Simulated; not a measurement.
# AlN (P6_3mc): B_Al, q = −1

One charge state (−1) of a substitutional impurity in AlN (P6_3mc), run in a cell of 72 host atoms with 1 Al taken out and 1 B put in.

Main program and level: unnamed code; plane-wave PAW DFT, r2SCAN and HSE06; relaxation and single points of a defect supercell at fixed charge in a uniform background.

## 1. Set-up

The cell holds 72 atoms: 35 Al, 36 N and 1 B. Cell: a = 9.320 Å, b = 9.320 Å, c = 9.956 Å, α = 90.0°, β = 90.0°, γ = 120.0°. It derives from AlN (space group P6_3mc). Nearest the centre at fractional (0.444, 0.556, 0.500): B34 at 0.00 Å, N11 at 1.89 Å, N43 at 1.89 Å, N35 at 1.89 Å, N40 at 1.90 Å, Al9 at 3.07 Å, Al13 at 3.07 Å, Al41 at 3.07 Å. The cell carries charge −1.

As a file:

```xyz
72
Lattice="9.3196 0.0000 0.0000 -4.6598 8.0710 0.0000 0.0000 0.0000 9.9565" Properties=species:S:1:pos:R:3 pbc="T T T"
Al    1.5533    0.8968    2.4852
Al    0.0000    1.7936    4.9743
N     1.5533    0.8968    4.3848
N     0.0000    1.7936    1.8957
Al    1.5533    0.8968    7.4634
Al    0.0000    1.7936    9.9525
N     1.5533    0.8968    9.3631
N     0.0000    1.7936    6.8739
Al    0.0000    3.5871    2.4852
Al   -1.5533    4.4839    4.9743
N     0.0000    3.5871    4.3848
N    -1.5533    4.4839    1.8957
Al    0.0000    3.5871    7.4634
Al   -1.5533    4.4839    9.9525
N     0.0000    3.5871    9.3631
N    -1.5533    4.4839    6.8739
Al   -1.5533    6.2774    2.4852
Al   -3.1065    7.1742    4.9743
N    -1.5533    6.2774    4.3848
N    -3.1065    7.1742    1.8957
Al   -1.5533    6.2774    7.4634
Al   -3.1065    7.1742    9.9525
N    -1.5533    6.2774    9.3631
N    -3.1065    7.1742    6.8739
Al    4.6598    0.8968    2.4852
Al    3.1065    1.7936    4.9743
N     4.6598    0.8968    4.3848
N     3.1065    1.7936    1.8957
Al    4.6598    0.8968    7.4634
Al    3.1065    1.7936    9.9525
N     4.6598    0.8968    9.3631
N     3.1065    1.7936    6.8739
Al    3.1065    3.5871    2.4852
B     1.5533    4.4839    4.9743
N     3.1065    3.5871    4.3848
N     1.5533    4.4839    1.8957
Al    3.1065    3.5871    7.4634
Al    1.5533    4.4839    9.9525
N     3.1065    3.5871    9.3631
N     1.5533    4.4839    6.8739
Al    1.5533    6.2774    2.4852
Al    0.0000    7.1742    4.9743
N     1.5533    6.2774    4.3848
N     0.0000    7.1742    1.8957
Al    1.5533    6.2774    7.4634
Al    0.0000    7.1742    9.9525
N     1.5533    6.2774    9.3631
N     0.0000    7.1742    6.8739
Al    7.7663    0.8968    2.4852
Al    6.2130    1.7936    4.9743
N     7.7663    0.8968    4.3848
N     6.2130    1.7936    1.8957
Al    7.7663    0.8968    7.4634
Al    6.2130    1.7936    9.9525
N     7.7663    0.8968    9.3631
N     6.2130    1.7936    6.8739
Al    6.2130    3.5871    2.4852
Al    4.6598    4.4839    4.9743
N     6.2130    3.5871    4.3848
N     4.6598    4.4839    1.8957
Al    6.2130    3.5871    7.4634
Al    4.6598    4.4839    9.9525
N     6.2130    3.5871    9.3631
N     4.6598    4.4839    6.8739
Al    4.6598    6.2774    2.4852
Al    3.1065    7.1742    4.9743
N     4.6598    6.2774    4.3848
N     3.1065    7.1742    1.8957
Al    4.6598    6.2774    7.4634
Al    3.1065    7.1742    9.9525
N     4.6598    6.2774    9.3631
N     3.1065    7.1742    6.8739
```

Screening for the image-charge correction: ε∞ = (4.49, 4.49, 4.72), ε0 = (8.15, 8.15, 9.65), computed on the host (DFPT, PBEsol, on the r2SCAN cell), and a cell off the functional's own equilibrium shifts the ionic part.

The cell's shortest repeat is 9.3 Å.

The run is spin-polarised, with the moment locked to 1 μB.

## 2. Relaxation, r2SCAN

Random displacements of about 0.05 Å break the site symmetry at the start, so that the relaxation can reach a distorted minimum if there is one. Forces are taken at one point at (¼, ¼, ¼). The cell holds 1 electron more than the neutral one, with a uniform background that keeps it neutral on the whole. The electron count is odd, so at least one spin is unpaired; this run locks the moment at 1 μB.

qm1_M1.relax/input.yaml

```yaml
crystal:
  lattice:
    - [3.10652185, 3.0e-08, 0.0]
    - [-1.55326095, 2.69032682, 0.0]
    - [0.0, 0.0, 4.97823886]
  atoms:
    - { symbol: Al, position: [0.666667, 0.333333, 0.499203] }
    - { symbol: Al, position: [0.333333, 0.666667, 0.999203] }
    - { symbol: "N", position: [0.666667, 0.333333, 0.880797] }
    - { symbol: "N", position: [0.333333, 0.666667, 0.380797] }
  supercell: [3, 3, 2]
  defects: [{ substitution: { at: 33, symbol: B } }]
total_charge: -1
basis:
  ecutwfc: 500
  xc_grid: 2
hamiltonian:
  xc: r2scan
  pseudopotentials: { kind: paw, paw: { folder: soft_1 } }
kpoints:
  mp_grid: { grid: [1, 1, 1], shift: [0.25, 0.25, 0.25] }
magnetization:
  spin_polarized: true
  initial_magnetization: 1
  spin_locking: { lock_magnetization: hard }
scf:
  occupations: { method: fixed }
  max_iter: 100
output:
  forces: true
  charged_corrections:
    epsilon: [4.49, 4.49, 4.72]
    static_epsilon: [8.15, 8.15, 9.65]
    defect_position: [0.444444, 0.555556, 0.499602]
relax:
  f_tol: 0.02
  max_steps: 60
  random_displacement: { amplitude: 0.05, seed: 2510 }
checkpoint:
  write: "../qm1_M1.relax.run"
  compress: false
  write_wavefunctions: true
  write_every: 100000
```

Started as:

```bash
$ dft run input.yaml --threads 8 --pin off --max-ram 18841MiB --backend cpu --events-out ev --progress --plain --runs-dir out
```

Numbers of over 12 decimals in the logs are rounded to 6 here.

What it wrote:

```text
[... repeated set-up lines and file paths are left out, and long positions are rounded to six places ...]
Warning: This run holds its total moment fixed (magnetization.spin_locking.lock_magnetization: hard) and mixes its density by anderson or broyden (scf.mixing.algorithm, typed or taken by auto). [...]
Engine: dft, aarch64-unknown-linux-gnu
Pseudopotentials: kind: paw
Pseudopotential: Al, paw, valence charge 3, recommended cutoff 500 eV (meta_gga), soft_1/Al.paw
Pseudopotential: N, paw, valence charge 5, recommended cutoff 500 eV (meta_gga), soft_1/N.paw
Pseudopotential: B, paw, valence charge 3, recommended cutoff 500 eV (meta_gga), soft_1/B.paw
Functional definition: r2SCAN
  parameter k0 = 0.174
  parameter k1 = 0.065
  parameter a1 = 4.9479
  exchange = r2scan_x(k0 = k0, k1 = k1, a1 = a1)
  correlation = r2scan_c
Crystal: 72 atoms, lattice volume = 748.907 Å³
Basis set: ecut = 500 eV, 18913 PW (Γ), exchange–correlation on 144×144×150 points (8 copies of the dense FFT grid, shifted against one another)
Bands: 217, of which v1, the nominal top of the filled ones, is band 145 counted from 1 (144 counted from 0)
Symmetry: 1 space group operations
k-points: 1
Non-local potential: Al, projectors of the file, l = 0: 2, l = 1: 2, l = 2: 1
Non-local potential: N, projectors of the file, l = 0: 2, l = 1: 2, l = 2: 1
Non-local potential: B, projectors of the file, l = 0: 2, l = 1: 2, l = 2: 1
PAW form: soft (Blöchl's): semilocal exchange-correlation on the pseudo side does not see the compensation charge
PAW frozen core: Al, regenerated for the run's functional (the file was generated under x = pbe(κ = 0.804, μ = 0.219515), c = pbe(β = 0.066725))
PAW frozen core: N, regenerated for the run's functional (the file was generated under x = pbe(κ = 0.804, μ = 0.219515), c = pbe(β = 0.066725))
PAW frozen core: B, regenerated for the run's functional (the file was generated under x = pbe(κ = 0.804, μ = 0.219515), c = pbe(β = 0.066725))
PAW one-centre angular grid: Al, 302 points (default); XC on 160 Gauss nodes
PAW one-centre angular grid: N, 302 points (default); XC on 160 Gauss nodes
PAW one-centre angular grid: B, 302 points (default); XC on 223 of its mesh's 2233 points in the sphere
Initial density: superposition of atomic densities (chi_scale 0.1, normalization cell, long waves kept (reshape's long-wave potential 0.14 eV rms))
Starting moments: Σ|m| = 1 μB on 72 of 72 sites
Initial wavefunctions: pseudopotential atomic-orbital guess
Functional: x = r2scan, c = r2scan; τ floored in thin density (d = 2e-4 eV/Å³)
SCF iter   1: F=—  HF=-33058.934683 eV  |F-HF|=—  |Δ(HF+E_count)|=         —  Δρ=6.56e-2 (↑6.55e-2 ↓6.56e-2)  dr2=1.60e2  dr2_τ=4.71e0  dr2_m=3.52e-3  M=1.000 μB ∫|m|=1.001 μB  β_m=1.20  ethr=3.10e-3  ⟨swp⟩=4.0  Hψ=1374  notcnv=0  defer=134
preconditioner: auto → Resta (q_TF=auto, 2.328 Å⁻¹)  ε∞=3.3  [insulator: Δε(μ)=0.695 eV  Ē_g=15.186 eV  n_scr=156 (ndim 8)  ℏωp=23.1 eV  f_vac=0.000  ε∞_Penn≈3.3]
spin=Collinear: Resta preconditioning applied to the charge; magnetization (m = ρ↑ − ρ↓) channel mixes plain (no charge-response kernel on spin).
SCF iter   2: F=—  HF=-33027.537865 eV  |F-HF|=—  |Δ(HF+E_count)|=    3.14e1  Δρ=3.41e-2 (↑3.41e-2 ↓3.40e-2)  dr2=4.28e1  dr2_τ=3.61e-1  dr2_m=1.22e-3  M=1.000 μB ∫|m|=1.058 μB  β_m=1.20  ethr=3.10e-3  ⟨swp⟩=3.0  Hψ=756  notcnv=0  defer=139  κ⁻¹=1.0e0(r=1)
SCF iter   3: F=—  HF=-33023.777944 eV  |F-HF|=—  |Δ(HF+E_count)|=    3.76e0  Δρ=1.77e-2 (↑1.77e-2 ↓1.74e-2)  dr2=5.59e0  dr2_τ=5.99e-2  dr2_m=7.38e-3  M=1.000 μB ∫|m|=1.090 μB  β_m=1.20  ethr=3.10e-3  ⟨swp⟩=3.0  Hψ=841  notcnv=0  defer=134  κ⁻¹=6.1e-2(r=2)
SCF iter   4: F=—  HF=-33024.411142 eV  |F-HF|=—  |Δ(HF+E_count)|=   6.33e-1  Δρ=1.19e-2 (↑1.19e-2 ↓1.18e-2)  dr2=2.20e0  dr2_τ=2.99e-2  dr2_m=1.22e-3  M=1.000 μB ∫|m|=1.140 μB  β_m=1.20  ethr=1.93e-3  ⟨swp⟩=2.0  Hψ=386  notcnv=0  defer=138  κ⁻¹=6.0e-3(r=3)
SCF iter   5: F=—  HF=-33024.571469 eV  |F-HF|=—  |Δ(HF+E_count)|=   1.60e-1  Δρ=1.63e-3 (↑1.50e-3 ↓1.63e-3)  dr2=3.93e-2  dr2_τ=9.55e-4  dr2_m=4.24e-3  M=1.000 μB ∫|m|=1.188 μB  β_m=1.20  ethr=7.60e-4  ⟨swp⟩=2.5  Hψ=529  notcnv=0  defer=140  κ⁻¹=3.9e-4(r=4)
SCF iter   6: F=—  HF=-33024.598732 eV  |F-HF|=—  |Δ(HF+E_count)|=   2.73e-2  Δρ=1.09e-3 (↑1.09e-3 ↓1.01e-3)  dr2=2.17e-2  dr2_τ=3.12e-4  dr2_m=8.90e-4  M=1.000 μB ∫|m|=1.148 μB  β_m=1.20  ethr=1.36e-5  ⟨swp⟩=3.5  Hψ=636  notcnv=0  defer=141  κ⁻¹=9.7e-5(r=5)
SCF iter   7: F=—  HF=-33024.602492 eV  |F-HF|=—  |Δ(HF+E_count)|=   3.76e-3  Δρ=5.83e-4 (↑5.83e-4 ↓5.73e-4)  dr2=6.75e-3  dr2_τ=1.10e-4  dr2_m=9.04e-5  M=1.000 μB ∫|m|=1.133 μB  β_m=1.20  ethr=7.50e-6  ⟨swp⟩=3.5  Hψ=562  notcnv=0  defer=141  κ⁻¹=3.4e-5(r=6)
SCF iter   8: F=—  HF=-33024.602824 eV  |F-HF|=—  |Δ(HF+E_count)|=   3.32e-4  Δρ=2.98e-4 (↑2.98e-4 ↓2.96e-4)  dr2=1.83e-3  dr2_τ=2.28e-5  dr2_m=3.43e-5  M=1.000 μB ∫|m|=1.129 μB  β_m=1.20  ethr=2.34e-6  ⟨swp⟩=2.0  Hψ=663  notcnv=0  defer=141  κ⁻¹=6.7e-6(r=7)
SCF iter   9: F=—  HF=-33024.603219 eV  |F-HF|=—  |Δ(HF+E_count)|=   3.95e-4  Δρ=1.46e-4 (↑1.46e-4 ↓1.46e-4)  dr2=5.72e-4  dr2_τ=5.56e-6  dr2_m=5.48e-6  M=1.000 μB ∫|m|=1.128 μB  β_m=1.20  ethr=6.33e-7  ⟨swp⟩=2.5  Hψ=526  notcnv=0  defer=141  κ⁻¹=2.7e-6(r=8)
SCF iter  10: F=—  HF=-33024.603327 eV  |F-HF|=—  |Δ(HF+E_count)|=   1.08e-4  Δρ=5.74e-5 (↑4.77e-5 ↓5.74e-5)  dr2=7.07e-5  dr2_τ=6.20e-7  dr2_m=3.52e-6  M=1.000 μB ∫|m|=1.130 μB  β_m=1.20  ethr=1.98e-7  ⟨swp⟩=2.0  Hψ=522  notcnv=0  defer=141  κ⁻¹=2.4e-6(r=8)
SCF iter  11: F=—  HF=-33024.603350 eV  |F-HF|=—  |Δ(HF+E_count)|=   2.29e-5  Δρ=2.71e-5 (↑2.64e-5 ↓2.71e-5)  dr2=2.59e-5  dr2_τ=1.83e-7  dr2_m=5.51e-7  M=1.000 μB ∫|m|=1.130 μB  β_m=1.20  ethr=2.45e-8  ⟨swp⟩=2.5  Hψ=583  notcnv=0  defer=141  κ⁻¹=3.8e-6(r=8)
SCF iter  12: F=—  HF=-33024.603348 eV  |F-HF|=—  |Δ(HF+E_count)|=   2.01e-6  Δρ=1.81e-5 (↑1.81e-5 ↓1.59e-5)  dr2=9.89e-6  dr2_τ=7.58e-8  dr2_m=2.60e-7  M=1.000 μB ∫|m|=1.129 μB  β_m=1.20  ethr=3.46e-9  ⟨swp⟩=3.5  Hψ=1011  notcnv=0  κ⁻¹=2.0e-6(r=8)
SCF iter  13: F=—  HF=-33024.603348 eV  |F-HF|=—  |Δ(HF+E_count)|=   4.09e-7  Δρ=8.57e-6 (↑8.57e-6 ↓7.90e-6)  dr2=1.37e-6  dr2_τ=2.14e-8  dr2_m=1.28e-7  M=1.000 μB ∫|m|=1.129 μB  β_m=1.20  ethr=3.42e-9  ⟨swp⟩=3.5  Hψ=949  notcnv=0  κ⁻¹=6.4e-5(r=8)
SCF iter  14: F=—  HF=-33024.603348 eV  |F-HF|=—  |Δ(HF+E_count)|=   1.32e-7  Δρ=5.96e-6 (↑5.96e-6 ↓4.70e-6)  dr2=7.38e-7  dr2_τ=8.49e-9  dr2_m=3.86e-8  M=1.000 μB ∫|m|=1.129 μB  β_m=1.20  ethr=4.74e-10  ⟨swp⟩=3.5  Hψ=842  notcnv=0  κ⁻¹=2.4e-5(r=8)
[...]
SCF iter   3: F=—  HF=-33027.937477 eV  |F-HF|=—  |Δ(HF+E_count)|=   7.44e-6  Δρ=4.37e-5 (↑4.13e-5 ↓4.37e-5)  dr2=5.59e-5  dr2_τ=2.37e-7  dr2_m=7.16e-8  M=1.000 μB ∫|m|=1.109 μB  β_m=1.20  ethr=5.42e-8  ⟨swp⟩=2.0  Hψ=522  notcnv=0  defer=129  κ⁻¹=1.4e-1(r=2)
SCF iter   4: F=—  HF=-33027.936947 eV  |F-HF|=—  |Δ(HF+E_count)|=   5.29e-4  Δρ=1.81e-5 (↑1.55e-5 ↓1.81e-5)  dr2=6.76e-6  dr2_τ=4.94e-8  dr2_m=1.49e-7  M=1.000 μB ∫|m|=1.108 μB  β_m=1.20  ethr=1.93e-8  ⟨swp⟩=2.0  Hψ=522  notcnv=0  defer=129  κ⁻¹=1.2e-2(r=3)
SCF iter   5: F=—  HF=-33027.936949 eV  |F-HF|=—  |Δ(HF+E_count)|=   1.71e-6  Δρ=6.87e-6 (↑6.87e-6 ↓6.41e-6)  dr2=1.10e-6  dr2_τ=8.91e-9  dr2_m=1.66e-8  M=1.000 μB ∫|m|=1.109 μB  β_m=1.20  ethr=2.34e-9  ⟨swp⟩=2.5  Hψ=595  notcnv=0  defer=129  κ⁻¹=1.9e-3(r=4)
SCF iter   6: F=—  HF=-33027.936949 eV  |F-HF|=—  |Δ(HF+E_count)|=   3.72e-7  Δρ=3.19e-6 (↑3.19e-6 ↓3.13e-6)  dr2=2.34e-7  dr2_τ=1.66e-9  dr2_m=2.66e-9  M=1.000 μB ∫|m|=1.109 μB  β_m=1.20  ethr=3.82e-10  ⟨swp⟩=2.5  Hψ=531  notcnv=0  defer=129  κ⁻¹=4.7e-4(r=5)
SCF iter   7: F=—  HF=-33027.936949 eV  |F-HF|=—  |Δ(HF+E_count)|=   8.94e-8  Δρ=1.73e-6 (↑1.73e-6 ↓1.69e-6)  dr2=6.76e-8  dr2_τ=5.22e-10  dr2_m=6.83e-10  M=1.000 μB ∫|m|=1.109 μB  β_m=1.20  ethr=3.46e-11  ⟨swp⟩=3.5  Hψ=985  notcnv=0  κ⁻¹=1.7e-4(r=6)
SCF iter   8: F=-33027.936950 eV  HF=-33027.936950 eV  |F-HF|=2.79e-9  |Δ(HF+E_count)|=   3.02e-8  Δρ=5.64e-7 (↑5.64e-7 ↓5.24e-7)  dr2=6.93e-9  dr2_τ=5.27e-11  dr2_m=7.67e-11  M=1.000 μB ∫|m|=1.109 μB  ethr=2.34e-11  ⟨swp⟩=3.5  Hψ=953  notcnv=0
SCF 9 converged in 8 iterations: F = -33027.936950 eV  dr2 = 6.93e-9
relax step   9: F+E_penalty+E_count = -33027.93694952 eV  Δ(F+E_penalty+E_count) = -2.685e-4 eV  max|allowed force component| = 7.750e-3 eV/Å  Δτ_max = 0.0037 Å  (8 SCF iters, accepted)
NSCF: frozen V_eff on 1 k-points
the band table was solved once a step of the walk had ended and its energy, with any forces and stress, was formed, with the checks that follow a solve (2352 applications of the Hamiltonian). They found nothing against the state; [...]
iter 1 solved again at ethr=2.40e-12 eV; its pass at ethr=3.10e-3 eV (dr2=6.94e-9 eV) is discarded
SCF iter   1: F=—  HF=-33027.936950 eV  |F-HF|=—  |Δ(HF+E_count)|=         —  Δρ=5.64e-7 (↑5.64e-7 ↓5.24e-7)  dr2=6.93e-9  dr2_τ=5.26e-11  dr2_m=7.64e-11  M=1.000 μB ∫|m|=1.109 μB  β_m=1.20  ethr=2.40e-12  ⟨swp⟩=1.0  Hψ=1208  notcnv=0
SCF iter   2: F=-33027.936950 eV  HF=-33027.936950 eV  |F-HF|=1.84e-9  |Δ(HF+E_count)|=   1.94e-9  Δρ=4.15e-7 (↑4.15e-7 ↓3.99e-7)  dr2=4.19e-9  dr2_τ=2.58e-11  dr2_m=4.46e-12  M=1.000 μB ∫|m|=1.109 μB  ethr=2.40e-12  ⟨swp⟩=2.5  Hψ=732  notcnv=0
SCF 10 converged in 2 iterations: F = -33027.936950 eV  dr2 = 4.19e-9
NSCF: frozen V_eff on 1 k-points
the band table was solved once a step of the walk had ended and its energy, with any forces and stress, was formed, with the checks that follow a solve (1561 applications of the Hamiltonian). They found nothing against the state; [...]
SCF converged after 2 iterations
Stability not checked: this state was not tested for a lower state beside it, because the mixer in use, unlike msr1, does not test its closes by its own steps (another_mixer; see scf.mixing.algorithm and scf.lower_state_search)
Magnetization: 1.0000 μB (145.0000 up, 144.0000 down)
Absolute magnetization: 1.1122 μB (∫|ρ↑−ρ↓|, with the PAW one-centre terms)
Spin contamination: 0.0035 ħ² per cell (⟨S²⟩ above its minimum at these occupations)
Per-site moments (μB) at R_I (Å): [(0.0011705, 0.766458), (0.00130548, 0.781548), (-0.000615278, 0.778377), [... 69 left out ...]
Free energy (F): -33027.936950 eV
Harris-Foulkes:  -33027.936950 eV  (|F-HF|=1.84e-9)
Internal energy: -33027.936950 eV  (E = F + TS)
E sigma→0 (E₀):  -33027.936950 eV
Fermi energy:    11.190950 (↑ 11.190950, ↓ 6.708817) eV
--- Per-component energies (eV) ---
  E_band       = 394.972791
  E_kinetic    = 5696.868992
  E_local      = -7643.789078  (includes V_loc(G=0)·N_el)
  E_nonlocal   = 1567.516897
  E_hartree    = 2843.786940
  E_xc         = -3465.854259
  E_vxc        = -4258.679713  (∫ρ·V_xc dr)
  E_paw        = -21381.541934  (= ΣΔE_a)
  E_vpaw       = -882.372536  (= ΣTr[D̂ρ^β])
  E_aug_tail   = 0.000417  (compensation charges beyond the density's cutoff)
  E_vtau       = 227.853840  (kinetic-family band-sum trace: ∫τ·v_τ [+ j·A + Jᵃ·Aᵃ] dr)
  E_ewald      = -10641.738367
  E_core_change = -3.186559  (= ΣΔE_core)
  E_smearing   = -0.000000  (= −TS)
  E_closure    = 0.000000  (closes the sum)
  E_deformation_potential = -17.090309  (in the stress; not in F)
  Σ components = -33027.936950   (vs F -33027.936950, Δ=0.00e0)
--- Forces (eV/Å), atoms counted from 1 ---
  atom   1  Al     0.00023231    -0.00128289    -0.00201846
  atom   2  Al    -0.00047302     0.00303345    -0.00026392
  [... 6 atoms left out ...]
  atom   9  Al    -0.00252685    -0.00243520     0.00124821
  [... 1 atom left out ...]
  atom  11  N     -0.00366966    -0.00179831    -0.00123496
  [... 1 atom left out ...]
  atom  13  Al    -0.00041059     0.00017540    -0.00105807
  [... 19 atoms left out ...]
  atom  33  Al    -0.00039146    -0.00240191    -0.00118094
  atom  34  B      0.00571446     0.00169227    -0.00524804
  atom  35  N     -0.00337552     0.00160287     0.00105787
  [... 4 atoms left out ...]
  atom  40  N      0.00019425    -0.00094271     0.00216200
  atom  41  Al    -0.00002873    -0.00034463    -0.00011101
  [... 1 atom left out ...]
  atom  43  N     -0.00168265    -0.00101810    -0.00031073
  [... 1 atom left out ...]
  atom  45  Al     0.00104505     0.00076648    -0.00186602
  [... 27 atoms left out ...]
  max |Σ_I F_I| component: 5.37e-2 eV/Å
--- Charged-cell corrections in eV (Makov–Payne, q = -1.000 e, ε = [8.150, 8.150, 9.650]) ---
  F (periodic)     = -33027.936950  (uncorrected; the corrections below are reported, never added to it)
  E_corr1          = +0.262777  (monopole, q²α_M/2ε̄L, of the cell on which ε is isotropic)
  F Makov-Payne    = -33027.674172  (F + E_corr1; no measured alignment; for a localised charge, not one spread in a band: unchecked)
  no potential alignment in this run, which stands beside a crystal: run the host's input off dft write-host-input, and read the two finished runs by dft place-levels (neither reads a slab, a wire or a sheet, whose cell leaves a vacuum)
--- Band table (eV) ---
  k-point 0 ↑: bands = ["-8.9486", "-8.6539", "-8.5152", "-8.3962", [... 209 left out ...] "17.7414", "17.7935", "18.0552", "18.2062"]
  k-point 0 ↓: bands = ["-8.9300", "-8.6353", "-8.5021", "-8.3863", [... 209 left out ...] "17.7572", "17.8108", "18.0905", "18.2517"]
--- Relaxed structure (9 steps of the walk, 8 accepted, 0 SCFs on fresh bases) ---
  F+E_penalty+E_count = -33027.93694952 eV   max|allowed force component| = 7.750e-3 eV/Å
  atoms:
    - { symbol: Al, position: [0.223020, 0.111358, 0.247852] }
    - { symbol: Al, position: [0.114252, 0.228206, 0.496493] }
    [... 6 atoms left out ...]
    - { symbol: Al, position: [0.211948, 0.440045, 0.259186] }
    [... 1 atom left out ...]
    - { symbol: N, position: [0.257665, 0.461892, 0.453258] }
    [... 1 atom left out ...]
    - { symbol: Al, position: [0.225059, 0.445869, 0.740867] }
    [... 19 atoms left out ...]
    - { symbol: Al, position: [0.552280, 0.447848, 0.253614] }
    - { symbol: B, position: [0.445517, 0.555451, 0.504637] }
    - { symbol: N, position: [0.543834, 0.457001, 0.447699] }
    [... 4 atoms left out ...]
    - { symbol: N, position: [0.447106, 0.556611, 0.672228] }
    - { symbol: Al, position: [0.552103, 0.771144, 0.253522] }
    [... 1 atom left out ...]
    - { symbol: N, position: [0.543959, 0.754156, 0.447517] }
    [... 1 atom left out ...]
    - { symbol: Al, position: [0.554693, 0.775431, 0.744991] }
    [... 27 atoms left out ...]
```

Wall time 2.5 min (8 threads of Arm Neoverse V1, shared host); peak memory 2.7 GiB.

Step by step:

```tsv
step	energy less that of the first step (eV)	largest force component (eV/Å)
1	0.0000	1.9366
2	-1.9452	1.6019
3	-3.0730	1.2296
4	-2.9906	1.0180
5	-3.3072	0.2964
6	-3.3287	0.1329
7	-3.3325	0.0647
8	-3.3333	0.0347
9	-3.3336	0.0077
```

Relaxation step 4 was tried and not accepted.

The atoms that moved most (Å, from the sites as typed, ahead of the random displacement, the mean shift of all atoms taken out):

```tsv
atom	dx	dy	dz	length
N11	0.250	0.141	0.133	0.317
N35	-0.166	0.102	0.078	0.210
N43	0.003	-0.190	0.076	0.205
N40	0.021	0.009	-0.176	0.177
Al9	-0.074	-0.035	0.100	0.130
Al57	0.091	-0.030	0.050	0.108
Al49	0.016	0.089	0.047	0.102
N59	-0.067	0.004	0.054	0.086
```

The largest force component ends at 0.0078 eV/Å, within the tolerance of 0.02 eV/Å. The energy fell by 3.33 eV, counted from the randomly displaced start.

Neighbours of B34 at the end:

```tsv
atom	distance (Å)
N11	1.600
N40	1.669
N35	1.686
N43	1.702
Al13	2.949
Al37	2.975
Al45	2.980
Al58	3.033
Al33	3.040
Al66	3.043
Al41	3.047
Al26	3.053
Al42	3.062
Al2	3.070
Al10	3.077
Al9	3.086
```

[end of part 1 of 2]

[Logs are printed without paths, hosts, clocks, repeated set-up lines and the standing remarks that a program may print on its own settings, such as how far it seeks lower states.]

[Hosts, paths, dates, database ids (printed as entryN), source tags and the programs' standing remarks are cut or masked in the printed files.]

[A defect's name tells the site on which it was built; relaxed atoms can leave that site.]

[For some hosts the program warned that the k-mesh of the response run may be too coarse for force constants and the static dielectric constant; such warnings are not shown here.]
